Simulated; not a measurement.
# Magnetic state of SrCuO2 from several starts, part 3 of 3

A self-consistent run ends on one state, which hangs on the start. Several orders of SrCuO2 are therefore started and their energies compared.

Plane-wave spin-polarised DFT; first run at PBEsol with U = 6 eV on Cu d; each input names its own settings.

So far, largest site moment (μB): step 4 (run 3 (antiferro q=(0,0,1/2) +−+−)) 0.493; step 5 (order 4, typed as antiferro q=(0,1/2,1/2) +−+−) 0.493; step 6 (order 5, typed as antiferro q=(0,1/2,0) +−+−) 0.409; step 7 (order 6, typed as antiferro q=(0,1/2,0) +−−+) 0.403; step 8 (start 7: antiferro q=(0,0,1/2) +−+−) 0.493.

### 9. Run 8 (antiferro +−)

Level of this step: PBEsol with U = 6 eV on Cu d; plane-wave spin-polarised DFT, collinear, default PAW files, self-consistent single point.

An open shell under U can end in several orbital states, so this order is run again from the occupation matrices of the lowest run so far.

Contents of input.yaml:

```yaml
crystal:
  lattice:
    - [1.7885, -8.171, 0.0]
    - [1.7885, 8.171, 0.0]
    - [0.0, 0.0, 3.9182]
  atoms:
    - { symbol: Sr, position: [0.68, 0.32, 0.25] }
    - { symbol: Sr, position: [0.32, 0.68, 0.75] }
    - { symbol: Cu, position: [0.938, 0.062, 0.25], spin: 1.0 }
    - { symbol: Cu, position: [0.062, 0.938, 0.75], spin: -1.0 }
    - { symbol: O, position: [0.058, 0.942, 0.25] }
    - { symbol: O, position: [0.942, 0.058, 0.75] }
    - { symbol: O, position: [0.819, 0.181, 0.25] }
    - { symbol: O, position: [0.181, 0.819, 0.75] }
magnetization:
  spin_polarized: true
kpoints:
  mp_grid: { grid: [6, 6, 6] }
hamiltonian:
  xc: pbesol
  hubbard:
    occupation_matrices:
      a2_more:
        matrix:
          - [0.9755, 0.0, 0.0, -0.0034, 0.0]
          - [0.0, 0.998, 0.0, 0.0, 0.0]
          - [0.0, 0.0, 0.9974, 0.0, 0.0]
          - [-0.0034, 0.0, 0.0, 0.9771, 0.0]
          - [0.0, 0.0, 0.0, 0.0, 0.9977]
      a2_less:
        matrix:
          - [0.641, 0.0, -0.0002, -0.198, 0.0]
          - [0.0, 0.998, 0.0, 0.0, 0.0]
          - [-0.0002, 0.0, 0.9975, -0.0001, 0.0]
          - [-0.198, 0.0, -0.0001, 0.8598, 0.0]
          - [0.0, 0.0, 0.0, 0.0, 0.9977]
      a3_more:
        matrix:
          - [0.9755, 0.0, 0.0, -0.0034, 0.0]
          - [0.0, 0.998, 0.0, 0.0, 0.0]
          - [0.0, 0.0, 0.9974, 0.0, 0.0]
          - [-0.0034, 0.0, 0.0, 0.9771, 0.0]
          - [0.0, 0.0, 0.0, 0.0, 0.9977]
      a3_less:
        matrix:
          - [0.641, 0.0, -0.0002, -0.198, 0.0]
          - [0.0, 0.998, 0.0, 0.0, 0.0]
          - [-0.0002, 0.0, 0.9975, -0.0001, 0.0]
          - [-0.198, 0.0, -0.0001, 0.8598, 0.0]
          - [0.0, 0.0, 0.0, 0.0, 0.9977]
    sites:
      - { site: 2, l: d, u_eff: 6.0, starting_ns: [{ spin: up, occupation_matrix: a2_more }, { spin: down, occupation_matrix: a2_less }] }
      - { site: 3, l: d, u_eff: 6.0, starting_ns: [{ spin: up, occupation_matrix: a3_less }, { spin: down, occupation_matrix: a3_more }] }
    projectors: ortho-atomic
scf:
  occupations: { method: fermi_dirac, width: 0.1 }
  lower_state_search: "off"
checkpoint:
  write: ground.run
  compress: false
  write_wavefunctions: false
  write_every: 100000
```

Launch:

```sh
dft run input.yaml --threads 4 --pin off --max-ram 15360MiB --backend cpu --events-out ev --progress --plain --runs-dir out
```

Numbers of over 12 decimals in the logs are rounded to 6 here.

The log of the run:

```text
[...]
Crystal: 8 atoms, lattice volume = 114.520 Å³
Basis set: ecut = 420 eV, 2223 PW (Γ), FFT grids on a1+a2, a2, a3
Bands: 51, of which v1, the nominal top of the filled ones, is band 41 counted from 1 (40 counted from 0)
Symmetry: 2 space group operations
k-points: 68 of 216 (time reversal used)
[...]
Starting moments: Σ|m| = 2 μB on 2 of 8 sites
[...]
Free energy (F): -22406.296025 eV
[...]
Internal energy: -22406.242332 eV  (E = F + TS)
E sigma→0 (E₀):  -22406.269179 eV
Entropy (-TS):   -0.053693 eV (-6.712 meV/atom)
Fermi energy:    9.266027 eV
[...]
--- Specified on-site occupations, and those of the state reported ---
  electrons in the specified blocks: 18.8794 specified, 18.9461 found
[...]
Occupation matrices written to <dir>
[key lines of the parts left out:]
SCF converged after 24 iterations
Magnetization: 0.0000 μB (41.0000 up, 41.0000 down)
```

Wall time 40 s (4 threads of Arm Neoverse V2, shared host); peak memory 0.89 GiB; 2.7 min of CPU time.

The run ends antiferromagnetic, with moments up to 0.410 μB, 8.09 meV an atom above the first run in free energy.

It lies 8.09 meV an atom above the earlier run of this order.

### 10. Order 9, typed as ferro ++

An open shell under U can end in several orbital states, so this order is run again from the occupation matrices of the lowest run so far.

input.yaml, as its differences from that of step 9:

```diff
@@ -9,3 +9,3 @@
     - { symbol: Cu, position: [0.938, 0.062, 0.25], spin: 1.0 }
-    - { symbol: Cu, position: [0.062, 0.938, 0.75], spin: -1.0 }
+    - { symbol: Cu, position: [0.062, 0.938, 0.75], spin: 1.0 }
     - { symbol: O, position: [0.058, 0.942, 0.25] }
@@ -52,3 +52,3 @@
       - { site: 2, l: d, u_eff: 6.0, starting_ns: [{ spin: up, occupation_matrix: a2_more }, { spin: down, occupation_matrix: a2_less }] }
-      - { site: 3, l: d, u_eff: 6.0, starting_ns: [{ spin: up, occupation_matrix: a3_less }, { spin: down, occupation_matrix: a3_more }] }
+      - { site: 3, l: d, u_eff: 6.0, starting_ns: [{ spin: up, occupation_matrix: a3_more }, { spin: down, occupation_matrix: a3_less }] }
     projectors: ortho-atomic
```

The log of the run:

```text
[...]
Crystal: 8 atoms, lattice volume = 114.520 Å³
Basis set: ecut = 420 eV, 2223 PW (Γ), FFT grids on a1+a2, a2, a3
Bands: 51, of which v1, the nominal top of the filled ones, is band 41 counted from 1 (40 counted from 0)
Symmetry: 4 space group operations
k-points: 68 of 216
[...]
Starting moments: Σ|m| = 2 μB on 2 of 8 sites
[...]
Free energy (F): -22406.305298 eV
[...]
Internal energy: -22406.245763 eV  (E = F + TS)
E sigma→0 (E₀):  -22406.275531 eV
Entropy (-TS):   -0.059534 eV (-7.442 meV/atom)
Fermi energy:    9.270671 eV
[...]
--- Specified on-site occupations, and those of the state reported ---
  electrons in the specified blocks: 18.8794 specified, 18.9500 found
[...]
Occupation matrices written to <dir>
[key lines of the parts left out:]
SCF converged after 19 iterations
Magnetization: 1.2682 μB (41.6341 up, 40.3659 down)
```

Run time: 18 s. Hardware: 4 threads; peak memory 0.9 GiB; 71 s of CPU time.

The run ends ferromagnetic, with moments up to 0.404 μB, 6.93 meV an atom above the first run in free energy.

It lies 6.93 meV an atom above the earlier run of this order.

### 11. Energies of the orders

Lowest of the starts tried; no proof of the ground state; «order kept» is no where a typed moment turned over or fell under 0.15 μB. Ranking, by row:

| typed order | final state | order kept | energy over the lowest (meV an atom) | energy (meV a magnetic atom) | largest moment (μB) | net moment (μB a cell) | atoms |
| --- | --- | --- | --- | --- | --- | --- | --- |
| antiferro q=(0,1/2,1/2) +-+- | antiferromagnetic | yes | 0 | 0 | 0.493 | 0 | 16 |
| antiferro q=(0,0,1/2) +-+- | antiferromagnetic | yes | 0.028 | 0.114 | 0.493 | 0 | 16 |
| antiferro +- | non-magnetic | no | 30.09 | 120.3 | 0 | 0 | 8 |
| ferro ++ | non-magnetic | no | 30.09 | 120.3 | 0 | 0 | 8 |
| antiferro q=(0,1/2,0) +--+ | antiferromagnetic | yes | 36.97 | 147.9 | 0.403 | 0 | 16 |
| antiferro q=(0,1/2,0) +-+- | antiferromagnetic | yes | 38.21 | 152.8 | 0.409 | 0 | 16 |

### 12. Summary of results

```json
{
  "lowest state found": "antiferromagnetic (typed antiferro q=(0,1/2,1/2) +−+−)",
  "largest site moment in that state": "0.493 μB",
  "net moment a cell in that state": "0 μB",
  "next state": "antiferromagnetic, 0.114 meV a magnetic atom higher"
}
```

What this shows: Of the runs that finished, the antiferromagnetic state from the start «antiferro q=(0,1/2,1/2) +−+−» lies lowest, with moments up to 0.493 μB, 0.11 meV a magnetic atom below the next, another antiferromagnetic state. The two lowest states lie so close that the mesh, the functional or spin–orbit coupling could swap them. 2 of 6 starts lost or turned typed moments, so their energies belong to the state reached, not the one typed.

**Limits.** Only free energies at a smearing of 0.1 eV are compared; with states at the Fermi level the differences shift at zero width. Only the starts of this study were tried, which is no proof of the ground state: further patterns and wavevectors are not in the ranking. The cell is a database entry; whether it is the phase that this substance takes at low temperature was not checked, so the results belong to this structure alone. The program's own search for lower states was off in the run that this rests on.

[Logs and program files are shortened in this print: banners, set-up blocks, solver, clock and traceback lines can be left out without a mark of their own.]

[Logs are printed without paths, hosts, clocks, repeated set-up lines and the standing remarks that a program may print on its own settings, such as how far it seeks lower states.]

[Hosts, paths, dates, database ids (printed as entryN), source tags and the programs' standing remarks are cut or masked in the printed files.]

[Where a cell is said to come from a database of computed structures, the database is the Materials Project.]
